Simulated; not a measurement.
# What goes wrong in a band-gap calculation: BiTeI (P3m1)

How do typical input mistakes show in the output? The test case is BiTeI (P3m1).

Method: DFT, LDA, plane waves, PAW; PAW set soft_1.

## (1) The starting structure

The structure is trigonal, space group P3m1 (No. 156). Conventional cell: a = 4.339 Å, b = 4.339 Å, c = 6.854 Å, α = 90.00°, β = 90.00°, γ = 120.00°. Nearest to Bi lie 3 Te at 3.02 Å and 3 I at 3.25 Å. Nearest to Te lie 3 Bi at 3.02 Å. Nearest to I lie 3 Bi at 3.25 Å. Farther neighbours and most contacts between anions are not listed.

Geometry: measured lattice cell, ions relaxed with LDA; the structure entry is the Materials Project's. The runs that relaxed it are not among those shown. Spin-orbit coupling is left out unless a step names it.

## (2) The sound run: LDA bands

Levels along a band path, at the cheap level, show where the edges lie and whether the meshes to come will hold them.

input.yaml

```yaml
crystal:
  lattice:
    - [4.3391, 0.0, 0.0]
    - [-2.16955, 3.757771, 0.0]
    - [0.0, 0.0, 6.854]
  atoms:
    - { symbol: Bi, position: [0.0, 0.0, 0.921036962] }
    - { symbol: Te, position: [0.6666666667, 0.3333333333, 0.6749445751] }
    - { symbol: I, position: [0.3333333333, 0.6666666667, 0.2233184529] }
kpoints:
  mp_grid: { grid: [6, 6, 4] }
  band_path:
    path:
      - [[0.0, 0.0, 0.0], [0.49999999, 1.0e-08, 0.0], [0.33333333, 0.33333335, 0.0], [0.0, 0.0, 0.0], [0.0, 0.0, 0.5], [0.49999999, 1.0e-08, 0.5], [0.33333333, 0.33333335, 0.5], [0.0, 0.0, 0.5]]
      - [[0.49999999, 1.0e-08, 0.5], [0.49999999, 1.0e-08, 0.0]]
      - [[0.33333333, 0.33333335, 0.5], [0.33333333, 0.33333335, 0.0]]
    npoints: 10
hamiltonian:
  xc: lda
  pseudopotentials: { kind: paw, paw: { folder: soft_1 }, xc_functional: pbe }
scf:
  occupations: { method: fermi_dirac, width: 0.02 }
  n_extra_bands: 5
output:
  eigenvalues: true
  write_density: true
  write_potential: true
  elf: true
  volumetric_format: npy
```

Started as:

```bash
$ dft run input.yaml --threads 3 --pin off --max-ram 92160MiB --backend cuda --events-out ev --progress --plain --runs-dir out --devices 1 --max-vram 13GiB
```

Numbers of over 12 decimals in the logs are rounded to 6 here.

The program printed:

```text
scf.n_extra_bands = 5 over 24 filled bands (N_el = 48.0): the run solves 29 bands
GPUs: using 1 of 1 available (devices: 1).
Engine: dft, x86_64-unknown-linux-gnu
Pseudopotentials: kind: paw
Pseudopotential: Bi, paw, valence charge 15, recommended cutoff 420 eV (normal), soft_1/Bi.paw
Pseudopotential: Te, paw, valence charge 16, recommended cutoff 420 eV (normal), soft_1/Te.paw
Pseudopotential: I, paw, valence charge 17, recommended cutoff 420 eV (normal), soft_1/I.paw
Functional definition: SPW92
  exchange = slater_x
  correlation = pw_c
device memory: the entry about to start is reckoned to put 1.4 GiB on a device that reports 73.0 GiB free (of which the cap on the GPU budget leaves the run 13.0 GiB)
GPU FFT provider: cuFFT
GPU libraries: cuBLAS 13.8.2, cuFFT 12.4.0, cuSOLVER 12.3.4
Crystal: 3 atoms, lattice volume = 111.757 Å³
Basis set: ecut = 420 eV, 2213 PW (Γ)
Bands: 29, of which v1, the nominal top of the filled ones, is band 24 counted from 1 (23 counted from 0)
Symmetry: 6 space group operations
Space group: P3m1 (ITA 156), of the structure as read, at distance tolerance 4.8e-5 Å
k-points: 24 of 144 (time reversal used)
Non-local potential: Bi, projectors of the file, l = 0: 2, l = 1: 2, l = 2: 2, l = 3: 1
Non-local potential: Te, projectors of the file, l = 0: 2, l = 1: 2, l = 2: 2, l = 3: 1
Non-local potential: I, projectors of the file, l = 0: 2, l = 1: 2, l = 2: 2, l = 3: 1
PAW form: soft (Blöchl's): semilocal exchange-correlation on the pseudo side does not see the compensation charge
PAW frozen core: Bi, regenerated for the run's functional, and the local potential with it (the file was generated under x = pbe(κ = 0.804, μ = 0.219515), c = pbe(β = 0.066725))
PAW frozen core: Te, regenerated for the run's functional, and the local potential with it (the file was generated under x = pbe(κ = 0.804, μ = 0.219515), c = pbe(β = 0.066725))
PAW frozen core: I, regenerated for the run's functional, and the local potential with it (the file was generated under x = pbe(κ = 0.804, μ = 0.219515), c = pbe(β = 0.066725))
PAW one-centre angular grid: Bi, 590 points (default); XC on 64 Gauss nodes
PAW one-centre angular grid: Te, 590 points (default); XC on 64 Gauss nodes
PAW one-centre angular grid: I, 590 points (default); XC on 64 Gauss nodes
Initial density: superposition of atomic densities (chi_scale 0.1, normalization cell, long waves kept (reshape's long-wave potential 0.16 eV rms))
Initial wavefunctions: pseudopotential atomic-orbital guess
GPU buffer pool allocated for 43200 grid points (all kernels)
GPU transforms: local potential and band sums: pruned to the plane-wave sphere, on 30×30×45
Functional: x = slater, c = lda
SCF iter   1: F=—  HF=-26274.074732 eV  |F-HF|=—  |Δ(HF+E_count)|=         —  Δρ=4.55e-2  dr2=1.19e1  ethr=3.10e-3  ⟨swp⟩=10.3  Hψ=3859  notcnv=0
preconditioner: auto → Resta (q_TF=auto, 2.370 Å⁻¹)  ε∞=3.8  [insulator: Δε(μ)=1.020 eV  Ē_g=8.839 eV  σ=0.020 eV  W_gap=1.00  n_scr=22 (ndim 8)  ℏωp=14.9 eV  f_vac=0.036  D(μ)=0.00/eV (n_scr^D=0)  ε∞_Penn≈3.8]
SCF iter   2: F=—  HF=-26272.026522 eV  |F-HF|=—  |Δ(HF+E_count)|=    2.05e0  Δρ=1.09e-2  dr2=1.19e-1  ethr=3.10e-3  ⟨swp⟩=5.2  Hψ=1826  notcnv=0
SCF iter   3: F=—  HF=-26272.030724 eV  |F-HF|=—  |Δ(HF+E_count)|=   4.20e-3  Δρ=6.33e-3  dr2=3.83e-2  ethr=2.47e-4  ⟨swp⟩=2.4  Hψ=1305  notcnv=0  defer=24
SCF iter   4: F=—  HF=-26272.036940 eV  |F-HF|=—  |Δ(HF+E_count)|=   6.22e-3  Δρ=7.57e-4  dr2=7.51e-4  ethr=7.98e-5  ⟨swp⟩=3.0  Hψ=1039  notcnv=0  defer=24
SCF iter   5: F=—  HF=-26272.036943 eV  |F-HF|=—  |Δ(HF+E_count)|=   2.97e-6  Δρ=2.07e-4  dr2=9.15e-5  ethr=1.56e-6  ⟨swp⟩=2.2  Hψ=1155  notcnv=0  defer=24
SCF iter   6: F=—  HF=-26272.037096 eV  |F-HF|=—  |Δ(HF+E_count)|=   1.54e-4  Δρ=4.76e-5  dr2=7.12e-6  ethr=1.91e-7  ⟨swp⟩=2.0  Hψ=900  notcnv=0  defer=24
SCF iter   7: F=—  HF=-26272.037097 eV  |F-HF|=—  |Δ(HF+E_count)|=   6.89e-7  Δρ=1.84e-5  dr2=1.33e-6  ethr=1.48e-8  ⟨swp⟩=2.2  Hψ=912  notcnv=0  defer=24
SCF iter   8: F=-26272.037097 eV  HF=-26272.037097 eV  |F-HF|=3.10e-8  |Δ(HF+E_count)|=   8.33e-8  Δρ=6.13e-6  dr2=1.00e-7  ethr=2.08e-10  ⟨swp⟩=9.8  Hψ=3201  notcnv=0
SCF 1 converged in 8 iterations: F = -26272.037097 eV  dr2 = 1.00e-7
[...]
device memory: the entry about to start is reckoned to put 1.5 GiB on a device that reports 68.1 GiB free (of which the cap on the GPU budget leaves the run 13.0 GiB)
NSCF: frozen V_eff on 93 k-points
SCF converged after 8 iterations
Free energy (F): -26272.037097 eV
Harris-Foulkes:  -26272.037097 eV  (|F-HF|=3.10e-8)
Internal energy: -26272.037097 eV  (E = F + TS)
E sigma→0 (E₀):  -26272.037097 eV
Fermi energy:    7.598659 eV
--- Per-component energies (eV) ---
  E_band       = -782.182659
  E_kinetic    = 586.104887
  E_local      = -5366.486043  (includes V_loc(G=0)·N_el)
  E_nonlocal   = 605.248739
  E_hartree    = 2381.282061
  E_xc         = -381.072979
  E_vxc        = -346.267664  (∫ρ·V_xc dr)
  E_paw        = -19495.473906  (= ΣΔE_a)
  E_vpaw       = -1023.341071  (= ΣTr[D̂ρ^β])
  E_aug_tail   = -0.002174  (compensation charges beyond the density's cutoff)
  E_ewald      = -4603.092693
  E_core_change = 1.455012  (= ΣΔE_core)
  E_smearing   = -0.000000  (= −TS)
  E_closure    = -0.000000  (closes the sum)
  Σ components = -26272.037097   (vs F -26272.037097, Δ=0.00e0)
--- Band table (eV; the first three rows and the last of 24) ---
  k-point 0: bands = [... 20 lower, 5.7100, 6.1979, 6.1979, 6.2758, 8.6017, 9.1440, 9.1440, 12.9338, ... 1 higher]
  k-point 1: bands = [... 20 lower, 5.6506, 6.3144, 6.3144, 6.6821, 8.3961, 9.0008, 9.0008, 12.7511, ... 1 higher]
  k-point 2: bands = [... 20 lower, 5.6059, 6.4215, 6.4215, 7.0358, 8.1502, 8.8579, 8.8579, 12.4895, ... 1 higher]
  k-point 23: bands = [... 20 lower, 3.3695, 6.0452, 6.2721, 6.6014, 8.9987, 9.4972, 9.9593, 13.6489, ... 1 higher]
```

Elapsed: 13 s, on 1 × NVIDIA H100 80GB HBM3 (shared by 6 runs) with 3 threads of AMD EPYC 7R13 (Zen 3), shared host; peak memory 0.94 GiB; 6.2 s of CPU time.

In the SCF lines HF is the Harris–Foulkes energy and dr2 the Hartree energy of the density residual, in eV; the loop may stop once dr2 is under the threshold and the program's other checks hold. Hψ counts applications of the Hamiltonian.

Numbers from this step:

* filled bands: 24
* gap: 1.072 eV
* valence top at: k = (0.033, 0.033, 0.500)
* conduction bottom at: A
* least direct gap: 1.114 eV

The gap is indirect, with the least direct gap 0.04 eV higher.

## (3) Faulty input 1

input.yaml

```yaml
crystal:
  lattice:
    - [4.3391, 0.0, 0.0]
    - [-2.16955, 3.757771, 0.0]
    - [0.0, 0.0, 6.854]
  atoms:
    - { symbol: Bi, position: [0.0, 0.0, 0.921036962] }
    - { symbol: Te, position: [0.6666666667, 0.3333333333, 0.6749445751] }
    - { symbol: I, position: [0.3333333333, 0.6666666667, 0.2233184529] }
kpoints:
  mp_grid: { grid: [6, 6, 4] }
hamiltonian:
  xc: hse
  pseudopotentials: { kind: paw, paw: { folder: soft_1 } }
scf:
  occupations: { method: fixed }
  n_extra_bands: 5
output:
  eigenvalues: true
```

Started as:

```bash
$ dft run input.yaml --threads 3 --pin off --max-ram 92160MiB --backend cpu --events-out ev --progress --plain --runs-dir out
```

The program printed:

```text
Error: YAML parse error: error: line 13 column 7: hamiltonian.xc: unknown variant `hse`, expected one of `lda`, `lda-pw`, `pw92`, `pbe`, `pbesol`, `rpbe`, `revpbe`, `blyp`, `pbe0`, `revpbe0`, `b3lyp`, `b3lyp5`, `hse06`, `wpbeh`, `hiss`, `lc_wpbe`, `cam_b3lyp`, `hf`, `r2scan`, `r2scanh`, `r2scan0`, `r2scan50`
  --> <input>:13:7
   |
11 |   mp_grid: { grid: [6, 6, 4] }
12 | hamiltonian:
13 |   xc: hse
   |       ^ hamiltonian.xc: unknown variant `hse`, expected one of `lda`, `lda-pw`, `pw92`, `pbe`, `pbesol`, `rpbe`, `revpbe`, `blyp`, `pbe0`, `revpbe0`, `b3lyp`, `b3lyp5`, `hse06`, `wpbeh`, `hiss`, `lc_wpbe`, `cam_b3lyp`, `hf`, `r2scan`, `r2scanh`, `r2scan0`, `r2scan50`
14 |   pseudopotentials: { kind: paw, paw: { folder: soft_1 } }
15 | scf:
   |
```

Wall time 0.05 s (3 threads); peak memory 0.027 GiB.

What is the fault?

The run ended with an error.

The program's message: “Error: YAML parse error: error: line 13 column 7: hamiltonian.xc: unknown variant `hse`, expected one of `lda`, `lda-pw`, `pw92`, `pbe`, `pbesol`, `rpbe`, `revpbe`, `blyp`, `pbe0`, `revpbe0`, `b3lyp`, …”

The fault: a key or word of another program. The word belongs to another program; here the wavefunction cutoff is basis.ecutwfc, the mesh kpoints.mp_grid and the screened hybrid hse06.

## (4) Faulty input 2

input.yaml, the sections that differ from step 3:

```yaml
kpoints:
  mp_grid: { grid: [6, 6, 4] }
  band_path:
    path:
      - [0.0, 0.0, 0.0]
      - [0.49999999, 1.0e-08, 0.0]
      - [0.33333333, 0.33333335, 0.0]
      - [0.0, 0.0, 0.5]
      - [0.49999999, 1.0e-08, 0.5]
      - [0.33333333, 0.33333335, 0.5]
      - [0.033333333, 0.033333335, 0.5]
    npoints: 1
hamiltonian:
  xc: lda
  pseudopotentials: { kind: paw, paw: { folder: soft_1 }, xc_functional: pbe }
scf:
  occupations: { method: fixed }
  n_extra_bands: 5
  max_iter: 3
# crystal, output: as in step 3
```

Started as:

```bash
$ dft run input.yaml --threads 3 --pin off --max-ram 92160MiB --backend cuda --events-out ev --progress --plain --runs-dir out --devices 1 --max-vram 13GiB
```

The program printed:

```text
scf.n_extra_bands = 5 over 24 filled bands (N_el = 48.0): the run solves 29 bands
GPUs: using 1 of 1 available (devices: 1).
[... 8 set-up lines left out ...]
device memory: the entry about to start is reckoned to put 1.4 GiB on a device that reports 58.6 GiB free (of which the cap on the GPU budget leaves the run 13.0 GiB)
GPU FFT provider: cuFFT
GPU libraries: cuBLAS 13.8.2, cuFFT 12.4.0, cuSOLVER 12.3.4
Crystal: 3 atoms, lattice volume = 111.757 Å³
Basis set: ecut = 420 eV, 2213 PW (Γ)
Bands: 29, of which v1, the nominal top of the filled ones, is band 24 counted from 1 (23 counted from 0)
[... 2 set-up lines left out ...]
k-points: 24 of 144 (time reversal used)
[... 12 set-up lines left out ...]
GPU buffer pool allocated for 43200 grid points (all kernels)
GPU transforms: local potential and band sums: pruned to the plane-wave sphere, on 30×30×45
[... 1 set-up line left out ...]
SCF iter   1: F=—  HF=-26274.076753 eV  |F-HF|=—  |Δ(HF+E_count)|=         —  Δρ=4.58e-2  dr2=1.20e1  ethr=3.10e-3  ⟨swp⟩=14.5  Hψ=8916  notcnv=0
preconditioner: auto → Resta (q_TF=auto, 2.370 Å⁻¹)  ε∞=3.8  [insulator: Δε(μ)=1.020 eV  Ē_g=8.839 eV  n_scr=22 (ndim 8)  ℏωp=14.9 eV  f_vac=0.036  ε∞_Penn≈3.8]
SCF iter   2: F=—  HF=-26272.027332 eV  |F-HF|=—  |Δ(HF+E_count)|=    2.05e0  Δρ=1.11e-2  dr2=1.27e-1  ethr=3.10e-3  ⟨swp⟩=12.5  Hψ=7591  notcnv=0
SCF iter   3: F=—  HF=-26272.030659 eV  |F-HF|=—  |Δ(HF+E_count)|=   3.33e-3  Δρ=6.32e-3  dr2=3.82e-2  ethr=2.65e-4  ⟨swp⟩=8.4  Hψ=4666  notcnv=0
Error: did not converge after 3 iterations: dr2 = 3.82e-2 (threshold 1.00e-7), under the density mixer `msr1`, which `scf.mixing.algorithm: auto` chose by the deck's other keys (type `scf.mixing.algorithm: msr1` to keep it); at k-index 2, counted from 0 in this SCF's own list of k-points, the highest band that the last eigensolve's fill by count filled, 6.991791 eV, and the lowest that it left empty, 8.129553 eV, lay [...]
```

The job ended after 6.7 s (1 × NVIDIA H100 80GB HBM3 (shared by 6 runs) with 3 threads; peak memory 0.88 GiB).

Question: What is wrong here?

The run stopped without converging, so none of its numbers is a property of the system.

The program's message: “Error: did not converge after 3 iterations: dr2 = 3.82e-2 (threshold 1.00e-7), under the density mixer `msr1`, which `scf.mixing.algorithm: auto` chose by the deck's other keys (type `scf.mixing.algor …”

The fault: too few SCF iterations. The loop ends before the density is self-consistent.

## (5) Faulty input 3

input.yaml, as its differences from that of step 4:

```diff
@@ -25,6 +25,8 @@
 scf:
-  occupations: { method: fixed }
+  occupations: { method: fermi_dirac, width: 0.02 }
   n_extra_bands: 5
-  max_iter: 3
+  max_iter: 60
 output:
   eigenvalues: true
+basis:
+  ecutwfc: 60
```

The program printed:

```text
Warning: basis.ecutwfc = 60 eV is below the records' recommended 420 eV, and the density's cutoff is lower with it unless basis.ecutrho_ratio is high enough to keep the records' density cutoff: compare with a run at a higher cutoff
[...]
GPUs: using 1 of 1 available (devices: 1).
[...]
GPU FFT provider: cuFFT
GPU libraries: cuBLAS 13.8.2, cuFFT 12.4.0, cuSOLVER 12.3.4
Crystal: 3 atoms, lattice volume = 111.757 Å³
Basis set: ecut = 60 eV, 111 PW (Γ)
Bands: 29, of which v1, the nominal top of the filled ones, is band 24 counted from 1 (23 counted from 0)
[... 1 set-up line left out ...]
[...]
k-points: 24 of 144 (time reversal used)
[...]
GPU buffer pool allocated for 2592 grid points (all kernels)
GPU transforms: local potential and band sums: the whole-box path, slower on large boxes, on 12×12×18 (no pruned transform is built for box sides of 12 points)
[...]
SCF iter   1: F=—  HF=-25164.635605 eV  |F-HF|=—  |Δ(HF+E_count)|=         —  Δρ=1.08e0  dr2=1.25e3  ethr=3.10e-3  ⟨swp⟩=4.3  Hψ=4502  notcnv=0
[...]
SCF iter  11: F=-24401.337896 eV  HF=-24401.337896 eV  |F-HF|=1.64e-8  |Δ(HF+E_count)|=   4.18e-8  Δρ=3.06e-6  dr2=2.25e-8  ethr=2.08e-10  ⟨swp⟩=6.1  Hψ=2312  notcnv=0
SCF 1 converged in 11 iterations: F = -24401.337896 eV  dr2 = 2.25e-8
[...]
NSCF: frozen V_eff on 7 k-points
SCF converged after 11 iterations
Free energy (F): -24401.337896 eV
[...]
Internal energy: -24401.332404 eV  (E = F + TS)
E sigma→0 (E₀):  -24401.335150 eV
Entropy (-TS):   -0.005492 eV (-1.831 meV/atom)
Fermi energy:    4.143822 eV
[...]
--- Band table (eV; the first three rows and the last of 24) ---
  k-point 0: bands = [... 20 lower, 2.7425, 3.6801, 4.2486, 4.2486, 6.2922, 6.2922, 7.3755, 11.5444, ... 1 higher]
  k-point 1: bands = [... 20 lower, 1.1015, 2.1391, 2.6846, 2.6846, 3.9586, 4.5254, 4.5254, 11.9313, ... 1 higher]
  k-point 2: bands = [... 20 lower, 1.7789, 3.1838, 4.0340, 4.1865, 4.1865, 7.1609, 7.1609, 12.7339, ... 1 higher]
  k-point 23: bands = [... 20 lower, 3.3795, 3.9560, 4.1033, 4.2276, 5.0794, 6.3609, 6.4015, 17.7921, ... 1 higher]
```

It took 6.7 s on 1 × NVIDIA H100 80GB HBM3 (shared by 6 runs) with 3 threads; peak memory 0.88 GiB.

It printed:

```
Fermi energy     : 4.144 eV
gap              : -0.7453 eV
least direct gap : 0 eV
```

What is the fault?

The run ended normally, though the input holds a fault or crude settings.

The fault: cutoff far too low. The basis can't hold the pseudo-orbitals, so levels and energy are far off. The gap by band count reads -0.75 eV (the bands overlap) against 1.07 eV.

## (6) Faulty input 4

input.yaml, the sections that differ from step 5:

```yaml
kpoints:
  mp_grid: { grid: [1, 1, 1] }
scf:
  occupations: { method: fermi_dirac, width: 0.02 }
  n_extra_bands: 5
# crystal, hamiltonian, output: as in step 5
# basis: removed
```

The program printed:

```text
[...]
GPUs: using 1 of 1 available (devices: 1).
[...]
GPU FFT provider: cuFFT
GPU libraries: cuBLAS 13.8.2, cuFFT 12.4.0, cuSOLVER 12.3.4
Crystal: 3 atoms, lattice volume = 111.757 Å³
Basis set: ecut = 420 eV, 2213 PW (Γ)
Bands: 29, of which v1, the nominal top of the filled ones, is band 24 counted from 1 (23 counted from 0)
[... 1 set-up line left out ...]
[...]
k-points: 1
[...]
GPU buffer pool allocated for 43200 grid points (all kernels)
[...]
SCF iter   1: F=—  HF=-26265.062017 eV  |F-HF|=—  |Δ(HF+E_count)|=         —  Δρ=6.36e-2  dr2=2.54e1  ethr=3.10e-3  ⟨swp⟩=8.0  Hψ=141  notcnv=0
[...]
SCF iter  10: F=-26261.972258 eV  HF=-26261.972258 eV  |F-HF|=2.44e-9  |Δ(HF+E_count)|=   1.06e-7  Δρ=3.52e-6  dr2=2.92e-8  ethr=2.08e-10  ⟨swp⟩=13.0  Hψ=116  notcnv=0
SCF 1 converged in 10 iterations: F = -26261.972258 eV  dr2 = 2.92e-8
[...]
SCF converged after 10 iterations
Free energy (F): -26261.972258 eV
[...]
Internal energy: -26261.972258 eV  (E = F + TS)
E sigma→0 (E₀):  -26261.972258 eV
Fermi energy:    7.809301 eV
[...]
--- Band table (eV) ---
  k-point 0: bands = [... 20 lower, 6.0940, 6.6006, 6.6006, 6.6922, 8.9260, 9.4105, 9.4105, 12.9970, ... 1 higher]
```

Wall time 4.9 s (1 × NVIDIA H100 80GB HBM3 (shared by 6 runs) with 3 threads); peak memory 0.84 GiB; 2.5 s of CPU time.

It printed:

* Fermi energy: 7.809 eV
* gap: 2.234 eV
* least direct gap: 2.234 eV

Question: What is the fault?

The run ended normally, though the input holds a fault or crude settings.

The fault: gap read at the zone centre alone. One k point gives a poor density, and only the levels at Γ. The gap by band count reads 2.23 eV against 1.07 eV.

## (7) Summary of results

```yaml
sound_run: gap 1.07 eV
a_key_or_word_of_another_program: refused
too_few_scf_iterations: not converged
cutoff_far_too_low: converged, gap -0.75 eV
gap_read_at_the_zone_centre_alone: converged, gap 2.23 eV
```

In words: 2 of the 4 faulty inputs ran to the end and printed a gap: a normal exit is no proof of a sound input, and warnings, forces and pressure in the log are worth a look.

[Paths, hosts, dates, memory and timing lines, banners, echoed tables and standing remarks are left out of the program output.]

[Logs are printed without paths, hosts, clocks, repeated set-up lines and the standing remarks that a program may print on its own settings, such as how far it seeks lower states.]

[Runs of the session that timed out or met a known fault of the program may be left out.]

[Cells called generated may have been cut or substituted from an entry of the Crystallography Open Database or the Materials Project.]

[Hosts, paths, dates, database ids (printed as entryN), source tags and the programs' standing remarks are cut or masked in the printed files.]
